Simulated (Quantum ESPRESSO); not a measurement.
# SiC (Moissanite 3C): potentials for phonons, part 2 of 3

Wanted: the same phonon run on SiC (Moissanite 3C) at several levels.

Quantum ESPRESSO 7.5; DFT LDA, scalar-relativistic, plane waves, PseudoDojo norm-conserving pseudopotentials.

So far. Step 2 (A first look): A gap of 1.3 eV opens on this mesh, so the crystal is taken as an insulator; the start stands at -5.0 GPa. Step 4 (Ground state): The cell stands at -0.069 GPa, close enough for phonons. The relaxed cell has a = 4.326 Å (conventional setting).

## 5. Linear response at Γ

At q = 0 one unit cell holds all displacements; symmetry groups them into irreducible representations that are solved one by one. The response to a field gives ε∞ and the Born charges, which polar modes need.

File ph.in:

```
phonons
&inputph
   prefix = 'x'
   outdir = './tmp'
   fildyn = 'g.dyn'
   tr2_ph = 1.0d-18
   epsil = .true.
/
0.000000000000 0.000000000000 0.000000000000
```

The run is started by

```console
$ OMP_NUM_THREADS=1 mpirun -n 4 ph.x -nk 4 -in ph.in > ph.out
```

Output:

```text
[banners, grids, parts of the stress and lines that vanish by symmetry left out]
[banner, memory and clock lines left out]
Program PHONON v.7.5

     ./tmp/x.save/

     IMPORTANT: XC functional enforced from input :
     Exchange-correlation= PW
                           (   1   4   0   0   0   0   0)
     Any further DFT definition will be discarded
     Please, verify this is what you really want

     G-vector sticks info

     Reading collected, re-writing distributed wavefunctions in ./tmp/

     Number and degeneracy of irreps per q-point
       N         xq(1)         xq(2)         xq(3)   N irreps
       1   0.000000000   0.000000000   0.000000000       2
        3   3

     Calculation of q =    0.0000000   0.0000000   0.0000000

     phonons

     bravais-lattice index     =            0
     lattice parameter (alat)  =       5.7800  a.u.
     unit-cell volume          =     136.5437 (a.u.)^3
     number of atoms/cell      =            2
     number of atomic types    =            2
     kinetic-energy cut-off    =      82.0000  Ry
     charge density cut-off    =     328.0000  Ry
     convergence threshold     =      1.0E-18
     beta                      =       0.7000
     number of iterations used =            4
     Exchange-correlation= PW
                           (   1   4   0   0   0   0   0)

     celldm(1)=    5.78001  celldm(2)=    0.00000  celldm(3)=    0.00000
     celldm(4)=    0.00000  celldm(5)=    0.00000  celldm(6)=    0.00000

     crystal axes: (cart. coord. in units of alat)
               a(1) = (  0.0000  0.7071  0.7071 )
               a(2) = (  0.7071  0.0000  0.7071 )
               a(3) = (  0.7071  0.7071  0.0000 )

     reciprocal axes: (cart. coord. in units 2 pi/alat)
               b(1) = ( -0.7071  0.7071  0.7071 )
               b(2) = (  0.7071 -0.7071  0.7071 )
               b(3) = (  0.7071  0.7071 -0.7071 )

     Atoms inside the unit cell:

     Cartesian axes

     site n.  atom      mass           positions (alat units)
        1  Si     28.0850   tau(    1) = (    0.00000    0.00000    0.00000  )
        2  C      12.0110   tau(    2) = (    0.35355    0.35355    0.35355  )

     Computing dynamical matrix for
                    q = (   0.0000000   0.0000000   0.0000000 )

     25 Sym.Ops. (with q -> -q+G )

     G cutoff =  277.5696  (  13731 G-vectors)     FFT grid: ( 36, 36, 36)
     number of k points=    47
                       cart. coord. in units 2pi/alat
        k(    1) = (   0.0000000   0.0000000   0.0000000), wk =   0.0020000
        k(    2) = (   0.0707107   0.0707107  -0.0707107), wk =   0.0160000
        k(    3) = (   0.1414214   0.1414214  -0.1414214), wk =   0.0160000
        [... further k-points left out ...]

     PseudoPot. # 1 for Si read from file:
     ./pseudo/Si.upf
     Pseudo is Norm-conserving + core correction, Zval =  4.0
     Using radial grid of 1510 points,  6 beta functions with:
                l(1) =   0
                l(2) =   0
                l(3) =   1
                l(4) =   1
                l(5) =   2
                l(6) =   2

     PseudoPot. # 2 for C  read from file:
     ./pseudo/C.upf
     Pseudo is Norm-conserving + core correction, Zval =  4.0
     Using radial grid of 1234 points,  4 beta functions with:
                l(1) =   0
                l(2) =   0
                l(3) =   1
                l(4) =   1

     Mode symmetry, T_d (-43m)  point group:

     Electric field:
     Dielectric constant
     Born effective charges as d Force / d E

     Atomic displacements:
     There are    2 irreducible representations

     Representation     1      3 modes -  To be done

     Representation     2      3 modes -  To be done

     Alpha used in Ewald sum =   2.8000

     Electric Fields Calculation

      iter #   1   av.it.:   6.8
      thresh= 1.000E-02 alpha_mix =  0.700 |ddv_scf|^2 =  7.694E-08

      iter #   2   av.it.:  11.5
      thresh= 2.774E-05 alpha_mix =  0.700 |ddv_scf|^2 =  7.611E-10

      iter #   3   av.it.:  11.7
      thresh= 2.759E-06 alpha_mix =  0.700 |ddv_scf|^2 =  4.053E-11

      iter #   4   av.it.:  11.9
      thresh= 6.366E-07 alpha_mix =  0.700 |ddv_scf|^2 =  2.784E-13

      iter #   5   av.it.:  11.2
      thresh= 5.276E-08 alpha_mix =  0.700 |ddv_scf|^2 =  3.811E-15

      iter #   6   av.it.:  11.0
      thresh= 6.174E-09 alpha_mix =  0.700 |ddv_scf|^2 =  5.975E-17

      iter #   7   av.it.:  11.6
      thresh= 7.730E-10 alpha_mix =  0.700 |ddv_scf|^2 =  1.761E-20

     End of electric fields calculation

          Dielectric constant in cartesian axis

          (       6.907789684      -0.000000000      -0.000000000 )
          (      -0.000000000       6.907789684      -0.000000000 )
          (      -0.000000000      -0.000000000       6.907789684 )

          Effective charges (d Force / dE) in cartesian axis without acoustic sum rule applied (asr)

           atom    1  Si    Mean Z*:        2.72025
      Ex  (        2.72025        0.00000        0.00000 )
      Ey  (        0.00000        2.72025        0.00000 )
      Ez  (        0.00000        0.00000        2.72025 )
           atom    2  C     Mean Z*:       -2.72762
      Ex  (       -2.72762       -0.00000       -0.00000 )
      Ey  (       -0.00000       -2.72762       -0.00000 )
      Ez  (       -0.00000       -0.00000       -2.72762 )

          Effective charges Sum: Mean:       -0.00737
             -0.00737       -0.00000       -0.00000
              0.00000       -0.00737       -0.00000
             -0.00000       -0.00000       -0.00737

          Effective charges (d Force / dE) in cartesian axis with asr applied:
           atom    1  Si    Mean Z*:        2.72393
      E*x (        2.72393        0.00000        0.00000 )
      E*y (        0.00000        2.72393        0.00000 )
      E*z (        0.00000        0.00000        2.72393 )
           atom    2  C     Mean Z*:       -2.72393
      E*x (       -2.72393       -0.00000       -0.00000 )
      E*y (       -0.00000       -2.72393       -0.00000 )
      E*z (       -0.00000       -0.00000       -2.72393 )

     Representation #   1 modes #   1   2   3

     Self-consistent Calculation

      iter #   1   av.it.:   7.4
      thresh= 1.000E-02 alpha_mix =  0.700 |ddv_scf|^2 =  2.144E-07

      iter #   2   av.it.:  11.9
      thresh= 4.630E-05 alpha_mix =  0.700 |ddv_scf|^2 =  2.193E-09

      iter #   3   av.it.:  12.0
      thresh= 4.683E-06 alpha_mix =  0.700 |ddv_scf|^2 =  4.774E-11

      iter #   4   av.it.:  12.0
      thresh= 6.910E-07 alpha_mix =  0.700 |ddv_scf|^2 =  2.490E-13

      iter #   5   av.it.:  11.7
      thresh= 4.990E-08 alpha_mix =  0.700 |ddv_scf|^2 =  4.958E-15

      iter #   6   av.it.:  11.8
      thresh= 7.041E-09 alpha_mix =  0.700 |ddv_scf|^2 =  2.639E-17

      iter #   7   av.it.:  11.7
      thresh= 5.138E-10 alpha_mix =  0.700 |ddv_scf|^2 =  2.020E-19

     End of self-consistent calculation

     Convergence has been achieved

     Representation #   2 modes #   4   5   6

     Self-consistent Calculation

      iter #   1   av.it.:   5.9
      thresh= 1.000E-02 alpha_mix =  0.700 |ddv_scf|^2 =  6.229E-09

      iter #   2   av.it.:  11.8
      thresh= 7.893E-06 alpha_mix =  0.700 |ddv_scf|^2 =  2.875E-10

      iter #   3   av.it.:  11.7
      thresh= 1.696E-06 alpha_mix =  0.700 |ddv_scf|^2 =  1.032E-11

      iter #   4   av.it.:  11.9
      thresh= 3.212E-07 alpha_mix =  0.700 |ddv_scf|^2 =  6.702E-14

      iter #   5   av.it.:  11.9
      thresh= 2.589E-08 alpha_mix =  0.700 |ddv_scf|^2 =  1.743E-15

      iter #   6   av.it.:  12.1
      thresh= 4.175E-09 alpha_mix =  0.700 |ddv_scf|^2 =  5.136E-18

      iter #   7   av.it.:  11.7
      thresh= 2.266E-10 alpha_mix =  0.700 |ddv_scf|^2 =  1.604E-19

     End of self-consistent calculation

     Convergence has been achieved

     Number of q in the star =    1
     List of q in the star:
          1   0.000000000   0.000000000   0.000000000

          Dielectric constant in cartesian axis

          (       6.907789684      -0.000000000      -0.000000000 )
          (      -0.000000000       6.907789684      -0.000000000 )
          (      -0.000000000      -0.000000000       6.907789684 )

          Effective charges (d Force / dE) in cartesian axis without acoustic sum rule applied (asr)

           atom    1  Si    Mean Z*:        2.72025
      Ex  (        2.72025        0.00000        0.00000 )
      Ey  (        0.00000        2.72025        0.00000 )
      Ez  (        0.00000        0.00000        2.72025 )
           atom    2  C     Mean Z*:       -2.72762
      Ex  (       -2.72762       -0.00000       -0.00000 )
      Ey  (       -0.00000       -2.72762       -0.00000 )
      Ez  (       -0.00000       -0.00000       -2.72762 )

          Effective charges Sum: Mean:       -0.00737
             -0.00737       -0.00000       -0.00000
              0.00000       -0.00737       -0.00000
             -0.00000       -0.00000       -0.00737

          Effective charges (d Force / dE) in cartesian axis with asr applied:
           atom    1  Si    Mean Z*:        2.72393
      E*x (        2.72393        0.00000        0.00000 )
      E*y (        0.00000        2.72393        0.00000 )
      E*z (        0.00000        0.00000        2.72393 )
           atom    2  C     Mean Z*:       -2.72393
      E*x (       -2.72393       -0.00000       -0.00000 )
      E*y (       -0.00000       -2.72393       -0.00000 )
      E*z (       -0.00000       -0.00000       -2.72393 )

     Diagonalizing the dynamical matrix

     q = (    0.000000000   0.000000000   0.000000000 )

 **************************************************************************
     freq (    1) =       0.021507 [THz] =       0.717409 [cm-1]
     freq (    2) =       0.021507 [THz] =       0.717409 [cm-1]
     freq (    3) =       0.021507 [THz] =       0.717409 [cm-1]
     freq (    4) =      23.927063 [THz] =     798.120920 [cm-1]
     freq (    5) =      23.927063 [THz] =     798.120920 [cm-1]
     freq (    6) =      23.927063 [THz] =     798.120920 [cm-1]
 **************************************************************************

     Mode symmetry, T_d (-43m)  point group:

     freq (   1-   3) =          0.7  [cm-1]   --> T_2  G_15 P_4   I+R
     freq (   4-   6) =        798.1  [cm-1]   --> T_2  G_15 P_4   I+R
```

Elapsed: 41 s, on 4 MPI ranks of Arm Neoverse V1, shared host.

Numbers from this step:

```yaml
miss_of_the_charge_sum_rule: 0.007370 e
largest_acoustic_frequency_at_the_zone_centre_before_the_sum_rule: 0.72 cm⁻¹
highest_optical_zone_centre_mode_no_lo_to_term: 798.1 cm⁻¹
lowest_optical_zone_centre_mode: 798.1 cm⁻¹
mean_high_frequency_dielectric_constant: 6.908
largest_born_charge_in_size_third_of_the_trace: 2.728 e
```

Born charge (rows field, columns displacement), before the sum rule (e), principal values of the symmetric part by kind of site:

```
atom  atoms with these values    low  middle   high   mean
 Si1                        1   2.72    2.72   2.72   2.72
  C2                        1  -2.73   -2.73  -2.73  -2.73
```

In full for Si1:

```
2.72 0.00 0.00
0.00 2.72 0.00
0.00 0.00 2.72
```

High-frequency dielectric tensor:

```
6.91 0.00 0.00
0.00 6.91 0.00
0.00 0.00 6.91
```

The acoustic modes at Γ come out as far as 0.7 cm⁻¹ from zero, where they should vanish, a small numerical error; the Born charges miss their sum rule by 0.0074 e, which is good.

## 6. Modes with the sum rule

A rigid shift of the crystal must cost nothing, but grids and finite bases break this; the acoustic sum rule is imposed before the matrix is diagonalised again. With Born charges the intensities follow, and the static dielectric tensor.

File dynmat.in:

```
&input
   fildyn = 'g.dyn'
   asr = 'simple'
   fileig = 'dynmat.eig'
   lperm = .true.
/
```

The run is started by

```console
$ dynmat.x -in dynmat.in > dynmat.out
```

Output:

```text
[banner, memory and clock lines left out]
Program DYNMAT v.7.5

     Reading Dynamical Matrix from file g.dyn
     ...Force constants read
     ...epsilon and Z* read
     A direction for q was not specified:TO-LO splitting will be absent

     Polarizability (A^3 units)
     multiply by 0.336784 for Clausius-Mossotti correction
         9.512402   -0.000000   -0.000000
        -0.000000    9.512402   -0.000000
        -0.000000   -0.000000    9.512402

     IR activities are in (D/A)^2/amu units

# mode   [cm-1]    [THz]      IR
    1      0.00    0.0000    0.0000
    2      0.00    0.0000    0.0000
    3      0.00    0.0000    0.0000
    4    798.12   23.9270   20.3474
    5    798.12   23.9270   20.3474
    6    798.12   23.9270   20.3474

Electronic dielectric permittivity tensor (relative, adimensional)
         6.907790   -0.000000   -0.000000
        -0.000000    6.907790   -0.000000
        -0.000000   -0.000000    6.907790

 ... with zone-center polar mode contributions
        10.274851    0.000000   -0.000000
         0.000000   10.274851    0.000000
        -0.000000    0.000000   10.274851
```

Wall time 0.45 s (1 thread).

Read from the output:

```
mean static dielectric constant : 10.27
```

Unit eigenvectors of the mass-weighted matrix after the sum rule; no LO-TO term. Modes at Γ, with each element's share of the kinetic energy:

```
mode  frequency (cm⁻¹)  symmetry  Si %  C %
   1               0.0  acoustic    70   30
   2               0.0  acoustic    70   30
   3               0.0  acoustic    70   30
   4             798.1        T2    30   70
   5             798.1        T2    30   70
   6             798.1        T2    30   70
```

Displacements in mode 6 (798.1 cm⁻¹), the largest set to 1:
```
Si1 -0.43  0.07  0.00
C2   1.00 -0.17  0.00
```

Degenerate modes summed, no LO-TO term. Infrared lines, with heights relative to the strongest:

```
position (cm⁻¹)  lines merged  label  IR intensity, relative
            798             3     T2                     100
```

Static dielectric tensor (ions relaxed, fixed cell):

```
10.27  0.00  0.00
 0.00 10.27  0.00
 0.00  0.00 10.27
```

The rule moves no optical mode by more than 0.1 cm⁻¹.

## 7. The LO-TO splitting (1 0 0)

A longitudinal polar mode sets up a macroscopic field that stiffens it; the term hangs on the direction from which q goes to zero.

File dynmat.in:

```
&input
   fildyn = 'g.dyn'
   asr = 'simple'
   fileig = 'dynmat.eig'
   q(1) = 1.0
   q(2) = 0.0
   q(3) = 0.0
/
```

The run is started by

```console
$ dynmat.x -in dynmat.in > dynmat.out
```

Output:

```text
[banner, memory and clock lines left out]
Program DYNMAT v.7.5

     Reading Dynamical Matrix from file g.dyn
     ...Force constants read
     ...epsilon and Z* read

     Polarizability (A^3 units)
     multiply by 0.336784 for Clausius-Mossotti correction
         9.512402   -0.000000   -0.000000
        -0.000000    9.512402   -0.000000
        -0.000000   -0.000000    9.512402

     IR activities are in (D/A)^2/amu units

# mode   [cm-1]    [THz]      IR
    1     -0.00   -0.0000    0.0000
    2     -0.00   -0.0000    0.0000
    3      0.00    0.0000    0.0000
    4    798.12   23.9270   20.3474
    5    798.12   23.9270   20.3474
    6    973.39   29.1815   20.3474
```

The job ended after 0.45 s (1 thread).

This step gave:

| Item | Value |
| --- | --- |
| highest mode moved by the LO-TO term | 973.4 cm⁻¹ |

Zone-centre frequencies as printed; negative means imaginary. Modes:

```
mode  frequency (cm⁻¹)
   1                 0
   2                 0
   3                 0
   4             798.1
   5             798.1
   6             973.4
```

The field moves one mode, from 798 to 973 cm⁻¹; the others stay.

## 8. Relaxing the cell and atoms, LDA, GBRV ultrasoft

Each level has its own equilibrium cell, and frequencies belong to that cell.

The potential files change with the level, under the same file names as before.

This step: DFT LDA, scalar-relativistic, plane waves, GBRV ultrasoft pseudopotentials (Quantum ESPRESSO 7.5).

File relax.in:

```
&control
   calculation = 'vc-relax'
   prefix = 'x'
   outdir = './tmp'
   pseudo_dir = './pseudo'
   tprnfor = .true.
   tstress = .true.
   forc_conv_thr = 2.0d-05
   etot_conv_thr = 1.0d-07
   nstep = 40
/
&system
   ibrav = 0
   nat = 2
   ntyp = 2
   ecutwfc = 54
   ecutrho = 324.0
   occupations = 'fixed'
   nbnd = 6
/
&electrons
   conv_thr = 1.0d-11
   mixing_beta = 0.7
   electron_maxstep = 100
/
&ions
/
&cell
   press_conv_thr = 0.2
/
ATOMIC_SPECIES
 Si     28.0850  Si.upf
 C      12.0110  C.upf
CELL_PARAMETERS angstrom
     0.000000000    2.162793319    2.162793319
     2.162793319    0.000000000    2.162793319
     2.162793319    2.162793319    0.000000000
ATOMIC_POSITIONS crystal
 Si     0.000000000   0.000000000   0.000000000
 C      0.250000000   0.250000000   0.250000000
K_POINTS automatic
 10 10 10 0 0 0
```

The run is started by

```console
$ OMP_NUM_THREADS=1 mpirun -n 4 pw.x -nk 4 -in relax.in > relax.out
```

Output:

```text
[banners, grids, parts of the stress and lines that vanish by symmetry left out]
[banner, memory and clock lines left out]
Program PWSCF v.7.5

[...]
kinetic-energy cutoff     =      54.0000  Ry
     charge density cutoff     =     324.0000  Ry
     scf convergence threshold =      1.0E-11
[...]
energy convergence thresh.=      1.0E-07
     force convergence thresh. =      2.0E-05
     press convergence thresh. =      2.0E-01
     Exchange-correlation= SLA  PZ   NOGX NOGC
                           (   1   1   0   0   0   0   0)
[...]
24 Sym. Ops. (no inversion) found
[...]
number of k points=    47
[...]
End of self-consistent calculation
[...]
highest occupied, lowest unoccupied level (ev):     9.5001   10.7995
!    total energy              =     -21.20061514 Ry
[...]
convergence has been achieved in  11 iterations
[...]
charge density cutoff     =     324.0000  Ry
     scf convergence threshold =      1.0E-13
[...]
press convergence thresh. =      2.0E-01
     Exchange-correlation= SLA  PZ   NOGX NOGC
                           (   1   1   0   0   0   0   0)
[...]
24 Sym. Ops. (no inversion) found
[...]
number of k points=    47
[...]
c_bands:  1 eigenvalues not converged
[...]
End of self-consistent calculation
[...]
highest occupied, lowest unoccupied level (ev):     9.4714   10.7728
!    total energy              =     -21.20062069 Ry
[...]
convergence has been achieved in  13 iterations
[...]
atom    1 type  1   force =     0.00000000    0.00000000    0.00000000
     atom    2 type  2   force =    -0.00000000    0.00000000    0.00000000
     Total force =     0.000000     Total SCF correction =     0.000000
[...]
total   stress  (Ry/bohr**3)                   (kbar)     P=        0.00
[...]
XML data file, charge density, pseudopotentials, collected wavefunctions
```

It took 8.5 s on 4 MPI ranks.

Little changed from the start: no atom moved by 0.005 Å and no cell edge by 0.1 %.

This step gave:

| Property | Result |
| --- | --- |
| volume per atom | 10.14 Å³ |
| pressure | 0 GPa |
| gap on the k-mesh | 1.301 eV |

The volume changes by +0.2 % from the cell with which this run began.

## 9. Ground state, LDA, GBRV ultrasoft

File scf.in:

```
&control
   calculation = 'scf'
   prefix = 'x'
   outdir = './tmp'
   pseudo_dir = './pseudo'
   tprnfor = .true.
   tstress = .true.
/
&system
   ibrav = 0
   nat = 2
   ntyp = 2
   ecutwfc = 45.0
   ecutrho = 270.0
   occupations = 'fixed'
   nbnd = 6
/
&electrons
   conv_thr = 1.0d-12
   mixing_beta = 0.7
   electron_maxstep = 100
/
ATOMIC_SPECIES
 Si     28.0850  Si.upf
 C      12.0110  C.upf
CELL_PARAMETERS angstrom
     0.000000000    2.164425030    2.164425030
     2.164425030    0.000000000    2.164425030
     2.164425030    2.164425030    0.000000000
ATOMIC_POSITIONS crystal
 Si     0.000000000   0.000000000   0.000000000
 C      0.250000000   0.250000000   0.250000000
K_POINTS automatic
 10 10 10 0 0 0
```

The run is started by

```console
$ OMP_NUM_THREADS=1 mpirun -n 4 pw.x -nk 4 -in scf.in > scf.out
```

Output:

```text
[banners, grids, parts of the stress and lines that vanish by symmetry left out]
[banner, memory and clock lines left out]
Program PWSCF v.7.5

[...]
kinetic-energy cutoff     =      45.0000  Ry
     charge density cutoff     =     270.0000  Ry
     scf convergence threshold =      1.0E-12
[...]
Exchange-correlation= SLA  PZ   NOGX NOGC
                           (   1   1   0   0   0   0   0)
[...]
24 Sym. Ops. (no inversion) found
[...]
number of k points=    47
[...]
End of self-consistent calculation
[...]
highest occupied, lowest unoccupied level (ev):     9.4714   10.7728
!    total energy              =     -21.20049944 Ry
[...]
convergence has been achieved in  13 iterations
[...]
atom    1 type  1   force =     0.00000000    0.00000000    0.00000000
     atom    2 type  2   force =     0.00000000    0.00000000    0.00000000
     Total force =     0.000000     Total SCF correction =     0.000000
[...]
total   stress  (Ry/bohr**3)                   (kbar)     P=       -1.05
[...]
XML data file, charge density, pseudopotentials, collected wavefunctions
```

Run time: 2.3 s. Hardware: 4 MPI ranks; 8.8 s of CPU time.

This step gave:

| Item | Value |
| --- | --- |
| pressure | -0.1050 GPa |

(Part 2 of 3 ends here.)

[Host names and launcher messages were left out of these logs when they were recorded.]

[Logs are printed without paths, hosts, clocks, repeated set-up lines and the standing remarks that a program may print on its own settings, such as how far it seeks lower states.]

[Hosts, paths, dates, database ids (printed as entryN), source tags and the programs' standing remarks are cut or masked in the printed files.]
